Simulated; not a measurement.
## Optical spectrum of Ba2HgN2 (model structure), level by level

How far do the settings move the optical read-outs of Ba2HgN2 (model structure)? The structure is a model built here, which may or may not match a known phase. It was built so: All Zn replaced by Hg in the I4/mmm structure of Ba2ZnN2.

Program: an electronic-structure code. Level of theory: DFT, PBE, plane-wave PAW, default files, scalar-relativistic, independent-particle optical response without local fields. Results are calculated unless marked as measured.

## 1. Starting point

The structure is tetragonal, space group I4/mmm (No. 139). The conventional cell has a = 4.206 Å, b = 4.206 Å, c = 13.224 Å, α = 90.00°, β = 90.00°, γ = 90.00°. Nearest to Hg lie 2 N at 1.87 Å. Ba has 5 N at 2.69 to 2.98 Å nearest. Nearest to N lie 1 Hg at 1.87 Å and 5 Ba at 2.69 to 2.98 Å. All Zn replaced by Hg in the I4/mmm structure of Ba2ZnN2. Farther neighbours and most contacts between anions are not listed.

As a file:

```
Hg Ba N
1.0
    -2.10292    2.10292    6.61215
     2.10292   -2.10292    6.61215
     2.10292    2.10292   -6.61215
Hg Ba N
1 2 2
Direct
  0.00000 0.00000 0.00000
  0.65570 0.65570 0.00000
  0.34430 0.34430 0.00000
  0.85890 0.85890 0.00000
  0.14110 0.14110 0.00000
```

## 2. Relaxation

The structure was built or cut out here, so it is relaxed before any spectrum is computed.

This step: DFT, PBE, plane-wave PAW, default files, scalar-relativistic, relaxation.

Input file input.yaml:

```yaml
crystal:
  lattice:
    - [-2.10292219, 2.10292219, 6.61215058]
    - [2.10292219, -2.10292219, 6.61215058]
    - [2.10292219, 2.10292219, -6.61215058]
  atoms:
    - { symbol: Hg, position: [0.0, 0.0, 0.0] }
    - { symbol: Ba, position: [0.6557, 0.6557, 0.0] }
    - { symbol: Ba, position: [0.3443, 0.3443, 0.0] }
    - { symbol: "N", position: [0.8589, 0.8589, 0.0] }
    - { symbol: "N", position: [0.1411, 0.1411, 0.0] }
kpoints:
  mp_grid: { grid: [8, 8, 8] }
scf:
  occupations: { method: fermi_dirac, width: 0.05 }
hamiltonian:
  xc: pbe
  pseudopotentials: { kind: paw }
output:
  forces: true
  stress: true
relax:
  f_tol: 0.02
  max_steps: 50
  cell: {}
```

Started as:

```sh
dft run input.yaml --threads 4 --pin off --max-ram 8192MiB --backend cpu --events-out ev --progress --plain --runs-dir out
```

Numbers of over 12 decimals in the logs are rounded to 6 here.

Log:

```text
[...]
cell:  # Å, volume = 122.0984 Å³
    - [-2.113532, 2.113532, 6.833328]
    - [2.113532, -2.113532, 6.833328]
    - [2.113532, 2.113532, -6.833328]
  atoms:
    - { symbol: Hg, position: [1.1543571493040545e-18, 1.1543571493040545e-18, 0] }
    - { symbol: Ba, position: [0.660779, 0.660779, 0] }
    - { symbol: Ba, position: [0.339221, 0.339221, 0] }
    - { symbol: N, position: [0.848664, 0.848664, 0] }
    - { symbol: N, position: [0.151336, 0.151336, 0] }
[key lines of the parts left out:]
SCF converged after 8 iterations
Free energy (F): -26482.057902 eV
Fermi energy:    9.673942 eV
P = ⅓ Tr σ = -0.0178 GPa (-0.178 kbar)
```

Wall time 13 s (4 threads of Intel Xeon 6975P-C (Granite Rapids), shared host); peak memory 0.62 GiB; 49 s of CPU time.

Step by step:

```
step  energy less that of the first step (eV)  largest force component (eV/Å)  pressure (GPa)  volume (Å³)
   1                                   0.0000                          4.8442            7.78       116.96
   2                                  -0.6105                          1.0952            3.30       120.79
   3                                  -0.7394                          0.2527            1.18       119.66
   4                                  -0.7939                          0.2625            1.05       119.39
   5                                  -0.8111                          0.0516           -0.30       122.86
   6                                  -0.8136                          0.0132           -0.02       121.94
  7*                                  -0.8199                          0.0136            0.06       121.94
   8                                  -0.8198                          0.0026           -0.02       122.10
  9*                                  -0.8200                          0.0026           -0.02       122.10
```

Relaxation steps marked * repeat the geometry before them on a plane-wave basis chosen anew for their cell, so energy and pressure can jump there.

The run keeps the 16 symmetry operations that it works with, so distortions that break them were not tested.

```
conventional cell, symmetrised  before   after  change
                         a (Å)   4.206   4.227  +0.5 %
                         b (Å)   4.206   4.227  +0.5 %
                         c (Å)  13.224  13.667  +3.3 %
              volume (Å³/atom)   23.39   24.42  +4.4 %
```

The atoms that moved most (Å, as changes of fractional coordinates times the final cell):

```
atom     dx     dy      dz  length
  N4  0.000  0.000  -0.140   0.140
  N5  0.000  0.000   0.140   0.140
 Ba2  0.000  0.000   0.069   0.069
 Ba3  0.000  0.000  -0.069   0.069
```

The relaxed structure:

```cif
data_structure
_symmetry_space_group_name_H-M 'P 1'
_symmetry_Int_Tables_number 1
_cell_length_a 7.4584
_cell_length_b 7.4584
_cell_length_c 7.4584
_cell_angle_alpha 147.077
_cell_angle_beta 147.077
_cell_angle_gamma 47.250
_cell_volume 122.10
loop_
_atom_site_label
_atom_site_type_symbol
_atom_site_fract_x
_atom_site_fract_y
_atom_site_fract_z
_atom_site_occupancy
Hg1 Hg 0.00000 0.00000 0.00000 1
Ba2 Ba 0.66078 0.66078 0.00000 1
Ba3 Ba 0.33922 0.33922 0.00000 1
N4 N 0.84866 0.84866 0.00000 1
N5 N 0.15134 0.15134 0.00000 1
```

The relaxation ends with a largest force component of 0.0026 eV/Å and a pressure of -0.02 GPa.

## 3. Spectrum

The spectrum is a sum over vertical transitions between filled and empty bands at the fixed density, so many empty bands are needed.

This step: DFT, PBE, plane-wave PAW, default files, scalar-relativistic, independent-particle optical response without local fields.

Input file input.yaml:

```yaml
crystal:
  lattice:
    - [-2.1135320342, 2.1135320342, 6.8333280078]
    - [2.1135320342, -2.1135320342, 6.8333280078]
    - [2.1135320342, 2.1135320342, -6.8333280078]
  atoms:
    - { symbol: Hg, position: [0.0, 0.0, 0.0] }
    - { symbol: Ba, position: [0.660778595, 0.660778595, 0.0] }
    - { symbol: Ba, position: [0.339221405, 0.339221405, 0.0] }
    - { symbol: "N", position: [0.8486644498, 0.8486644498, 0.0] }
    - { symbol: "N", position: [0.1513355502, 0.1513355502, 0.0] }
kpoints:
  mp_grid: { grid: [8, 8, 8] }
scf:
  occupations: { method: gaussian, width: 0.02 }
hamiltonian:
  xc: pbe
  pseudopotentials: { kind: paw }
output:
  optics:
    e_range: [0, 22]
    de: 0.05
    sigma: 0.1
    nscf_kmesh: { grid: [12, 12, 12] }
    bands: { spectra_wanted_up_to: 22 }
```

Log:

```text
[...]
Crystal: 5 atoms, lattice volume = 122.098 Å³
Basis set: ecut = 420 eV, 2363 PW (Γ), FFT grids on a1+a3, a2+a3, a3
Bands: 30, of which v1, the nominal top of the filled ones, is band 25 counted from 1 (24 counted from 0)
[...]
k-points: 59 of 512
[...]
SCF 1 converged in 10 iterations: F = -26482.057813 eV  dr2 = 1.50e-12
[...]
SCF converged after 10 iterations
Free energy (F): -26482.057813 eV
[...]
Fermi energy:    9.635072 eV
[...]
(head of the table of spectra)
# eps_inf(xx yy zz) = 6.133924 6.133924 17.328629
# eps_inf_bands = all
# eps_inf_summed_bands(xx yy zz) = 6.061899 6.061899 17.263392
# eps_inf_completed(xx yy zz) = 6.133924 6.133924 17.328629
# k_sum = mesh_cells
# eps2_relative_error = 0.0021
# eps_inf_relative_error = 0.0037
# f_sum_n_eff(xx yy zz) = 35.846786 35.846786 36.684391 of n_electrons = 50.000000
# f_sum_n_eff_momentum_only(xx yy zz) = 29.882710 29.882710 30.812737
# n_bands = 88
# n_bands_set_by = photon_energy
# valid_up_to_ev = 25.410704
# evaluated_top_ev = 144.100000
# all_electron_strengths = true
# band_completion = completed
# lanczos_steps = 9
# wanted_up_to_ev = 22.000000
# change_inside_cells = 0.0003 (estimated)
```

Run time: 65 s. Hardware: 4 threads; peak memory 5.1 GiB.

Numbers from this step:

```
electronic dielectric constant ε∞, mean over x, y and z (by symmetry where fewer were run)                                                          : 9.865
absorption onset, first axis (α over 10⁴ cm⁻¹, or the direct gap if that lies higher)                                                               : 1.254 eV
main peak of Im epsilon, first axis                                                                                                                 : 5.129 eV
photocurrent from vertical transitions in a film 500 nm thick on a perfect mirror (two passes), AM1.5G, no front reflection, all carriers collected : 44.00 mA/cm²
least direct gap on the mesh                                                                                                                        : 0.3996 eV
bands summed                                                                                                                                        : 88
spectra valid up to                                                                                                                                 : 25.41 eV
program's estimate of the k-sum error in Im epsilon                                                                                                 : 0.21 %
electrons in the f-sum                                                                                                                              : 35.85
```

The Im ε has structure finer than the step of the table below, so its rows give means over 0.5 eV, whole bins alone (the curve runs from 0 to 22 eV). Peaks (eV: height): E ∥ x or y 5.15: 7.76, 17.30: 3.24; E ∥ z 0.65: 10.7, 2.60: 19.0, 5.00: 16.4.

Im ε against photon energy; means over each step:

```
photon energy (eV)  E ∥ x or y  E ∥ z
               0.5      0.0282   5.88
               1.0       0.202   8.86
               1.5        1.47   6.59
               2.0        1.79   6.31
               2.5        2.28   14.1
               3.0        2.24   12.8
               3.5        2.75   5.92
               4.0        3.44   2.89
               4.5        4.68   8.35
               5.0        6.86   14.1
               5.5        6.47   7.52
               6.0        4.90   4.95
               6.5        4.60   3.89
               7.0        4.38   3.88
               7.5        4.62   2.73
               8.0        4.29   2.29
               8.5        2.77   1.79
               9.0        1.89   1.56
               9.5        1.61   1.77
              10.0        1.36   1.13
              10.5        1.25  0.853
              11.0       0.935  0.794
              11.5       0.833   1.03
              12.0       0.905   1.45
              12.5        1.08   1.51
              13.0        1.15   1.63
              13.5        1.32   1.15
              14.0        1.50   1.12
              14.5        1.80   1.54
              15.0        1.97   2.02
              15.5        2.04   2.34
              16.0        2.26   1.80
              16.5        2.07   2.08
              17.0        2.83   2.38
              17.5        2.58   1.93
              18.0        2.09   1.50
              18.5        2.27   1.45
              19.0        2.00   1.57
              19.5        1.63   1.50
              20.0        1.38   1.43
              20.5        1.31   1.25
              21.0        1.45   1.08
              21.5        1.06   1.14
```

## 4. Sum at the mesh points, 11×11×11

Without k·p interpolation the sum runs over the mesh points alone, as most programs do it; it is cheaper and noisier.

input.yaml: that of step 3 with these lines changed.

```diff
@@ -23,3 +23,4 @@
     sigma: 0.1
-    nscf_kmesh: { grid: [12, 12, 12] }
+    nscf_kmesh: { grid: [11, 11, 11] }
+    kdotp_interpolation: "off"
     bands: { spectra_wanted_up_to: 22 }
```

Log:

```text
[...]
Crystal: 5 atoms, lattice volume = 122.098 Å³
Basis set: ecut = 420 eV, 2363 PW (Γ), FFT grids on a1+a3, a2+a3, a3
Bands: 30, of which v1, the nominal top of the filled ones, is band 25 counted from 1 (24 counted from 0)
[...]
k-points: 59 of 512
[...]
SCF 1 converged in 10 iterations: F = -26482.057813 eV  dr2 = 1.50e-12
[...]
SCF converged after 10 iterations
Free energy (F): -26482.057813 eV
[...]
Fermi energy:    9.635072 eV
[...]
(head of the table of spectra)
# eps_inf(xx yy zz) = 6.135360 6.135360 17.323065
# eps_inf_bands = all
# eps_inf_summed_bands(xx yy zz) = 6.061269 6.061269 17.256288
# eps_inf_completed(xx yy zz) = 6.135360 6.135360 17.323065
# k_sum = mesh_points (output.optics.kdotp_interpolation: off)
# eps_inf_relative_error = 0.0090
# f_sum_n_eff(xx yy zz) = 35.637056 35.637056 36.524386 of n_electrons = 50.000000
# f_sum_n_eff_momentum_only(xx yy zz) = 29.752606 29.752606 30.719559
# n_bands = 87
# n_bands_set_by = photon_energy
# valid_up_to_ev = 25.013322
# evaluated_top_ev = 143.150000
# all_electron_strengths = true
# band_completion = completed
# lanczos_steps = 9
# wanted_up_to_ev = 22.000000
```

Elapsed: 24 s, on 4 threads; peak memory 1.6 GiB; 91 s of CPU time.

Numbers from this step:

```
least direct gap on the mesh : 0.4578 eV
bands summed                 : 87
spectra valid up to          : 25.01 eV
electrons in the f-sum       : 35.64
```

The sum runs over mesh points 0.19 Å⁻¹ apart with no interpolation, so peaks are partly noise of the mesh and static values carry its error.

The Im ε, E ∥ x or y has structure finer than the step of the table below, so its rows give means over 0.5 eV, whole bins alone (the curve runs from 0 to 22 eV). Peaks (eV: height): base run 5.15: 7.76, 17.30: 3.24; sum at the mesh points, 11×11×11 2.35: 3.19, 4.25: 5.53, 4.65: 5.56, 5.10: 8.81, 5.60: 6.94, 7.25: 5.30, 17.35: 3.41.

The runs together, line E ∥ x or y. The Im ε, E ∥ x or y by photon energy; means over each step:

```
photon energy (eV)  base run  sum at the mesh points, 11×11×11
               0.5    0.0282                            0.0306
               1.0     0.202                             0.214
               1.5      1.47                              1.52
               2.0      1.79                              1.66
               2.5      2.28                              2.30
               3.0      2.24                              2.27
               3.5      2.75                              2.86
               4.0      3.44                              3.44
               4.5      4.68                              4.64
               5.0      6.86                              7.01
               5.5      6.47                              6.32
               6.0      4.90                              4.85
               6.5      4.60                              4.56
               7.0      4.38                              4.42
               7.5      4.62                              4.57
               8.0      4.29                              4.36
               8.5      2.77                              2.76
               9.0      1.89                              1.86
               9.5      1.61                              1.63
              10.0      1.36                              1.34
              10.5      1.25                              1.26
              11.0     0.935                             0.932
              11.5     0.833                             0.825
              12.0     0.905                             0.900
              12.5      1.08                              1.09
              13.0      1.15                              1.15
              13.5      1.32                              1.36
              14.0      1.50                              1.46
              14.5      1.80                              1.76
              15.0      1.97                              1.97
              15.5      2.04                              2.06
              16.0      2.26                              2.25
              16.5      2.07                              2.09
              17.0      2.83                              2.79
              17.5      2.58                              2.59
              18.0      2.09                              2.12
              18.5      2.27                              2.23
              19.0      2.00                              2.02
              19.5      1.63                              1.64
              20.0      1.38                              1.38
              20.5      1.31                              1.31
              21.0      1.45                              1.46
              21.5      1.06                              1.06
```

ε∞ hardly moves (9.865 to 9.865) and the least direct gap goes from 0.400 to 0.458 eV, in 37 % of the base run's time.

## 5. Norm-conserving files

The geometry of step 3 again, with the potentials and the cutoff changed.

Another family of potentials for the same physics.

This step: DFT, PBE, plane waves, norm-conserving files, scalar-relativistic, independent-particle optical response without local fields.

input.yaml: that of step 4 with these lines changed.

```diff
@@ -17,3 +17,3 @@
   xc: pbe
-  pseudopotentials: { kind: paw }
+  pseudopotentials: { kind: nc }
 output:
@@ -23,4 +23,3 @@
     sigma: 0.1
-    nscf_kmesh: { grid: [11, 11, 11] }
-    kdotp_interpolation: "off"
+    nscf_kmesh: { grid: [12, 12, 12] }
     bands: { spectra_wanted_up_to: 22 }
```

The cutoff isn't typed and follows the default for these files.

Log:

```text
[...]
Crystal: 5 atoms, lattice volume = 122.098 Å³
Basis set: ecut = 1240 eV, 12103 PW (Γ), FFT grids on a1+a3, a2+a3, a3
Bands: 30, of which v1, the nominal top of the filled ones, is band 25 counted from 1 (24 counted from 0)
[...]
k-points: 59 of 512
[...]
SCF 1 converged in 10 iterations: F = -6644.401824 eV  dr2 = 2.16e-8
[...]
SCF converged after 10 iterations
Free energy (F): -6644.401824 eV
[...]
Fermi energy:    9.690405 eV
[...]
(head of the table of spectra)
# eps_inf(xx yy zz) = 6.150089 6.150089 17.359659
# eps_inf_bands = all
# eps_inf_summed_bands(xx yy zz) = 6.077035 6.077035 17.293074
# eps_inf_completed(xx yy zz) = 6.150089 6.150089 17.359659
# k_sum = mesh_cells
# eps2_relative_error = 0.0021
# eps_inf_relative_error = 0.0037
# f_sum_n_eff(xx yy zz) = 36.418180 36.418180 37.230719 of n_electrons = 50.000000
# f_sum_n_eff_momentum_only(xx yy zz) = 33.952293 33.952293 34.893723
# n_bands = 88
# n_bands_set_by = photon_energy
# valid_up_to_ev = 25.409633
# evaluated_top_ev = 144.150000
# band_completion = completed
# lanczos_steps = 16
# wanted_up_to_ev = 22.000000
# change_inside_cells = 0.0003 (estimated)
```

Run time: 6.2 min. Hardware: 4 threads; peak memory 6.4 GiB.

This step gave:

```
electronic dielectric constant ε∞, mean over x, y and z (by symmetry where fewer were run)                                                          : 9.887
main peak of Im epsilon, first axis                                                                                                                 : 5.130 eV
photocurrent from vertical transitions in a film 500 nm thick on a perfect mirror (two passes), AM1.5G, no front reflection, all carriers collected : 44.01 mA/cm²
least direct gap on the mesh                                                                                                                        : 0.4004 eV
bands summed                                                                                                                                        : 88
spectra valid up to                                                                                                                                 : 25.41 eV
electrons in the f-sum                                                                                                                              : 36.42
```

The Im ε, E ∥ x or y has structure finer than the step of the table below, so its rows give means over 1 eV, whole bins alone (the curve runs from 0 to 22 eV). Peaks (eV: height): base run 5.2: 7.76, 17.3: 3.24; norm-conserving files 5.2: 7.72, 17.3: 3.33.

The runs together, line E ∥ x or y. The Im ε, E ∥ x or y by photon energy; means over each step:

```
photon energy (eV)  base run  norm-conserving files
                 1     0.411                  0.409
                 2      1.95                   1.95
                 3      2.37                   2.37
                 4      3.53                   3.52
                 5      6.28                   6.25
                 6      5.17                   5.17
                 7      4.55                   4.57
                 8      4.01                   4.04
                 9      1.98                   2.00
                10      1.41                   1.39
                11     0.978                  0.966
                12     0.905                  0.901
                13      1.15                   1.16
                14      1.55                   1.56
                15      1.95                   1.98
                16      2.13                   2.17
                17      2.73                   2.79
                18      2.11                   2.16
                19      2.02                   2.09
                20      1.39                   1.44
                21      1.37                   1.42
```

ε∞ goes from 9.87 to 9.89, the least direct gap stays at 0.400 eV, the onset stays at 1.25 eV and the main peak stays at 5.13 eV, at 5.7 times the base run's time.

(Part 1 of 2 ends here.)

[Logs are printed without paths, hosts, clocks, repeated set-up lines and the standing remarks that a program may print on its own settings, such as how far it seeks lower states.]

[Hosts, paths, dates, database ids (printed as entryN), source tags and the programs' standing remarks are cut or masked in the printed files.]
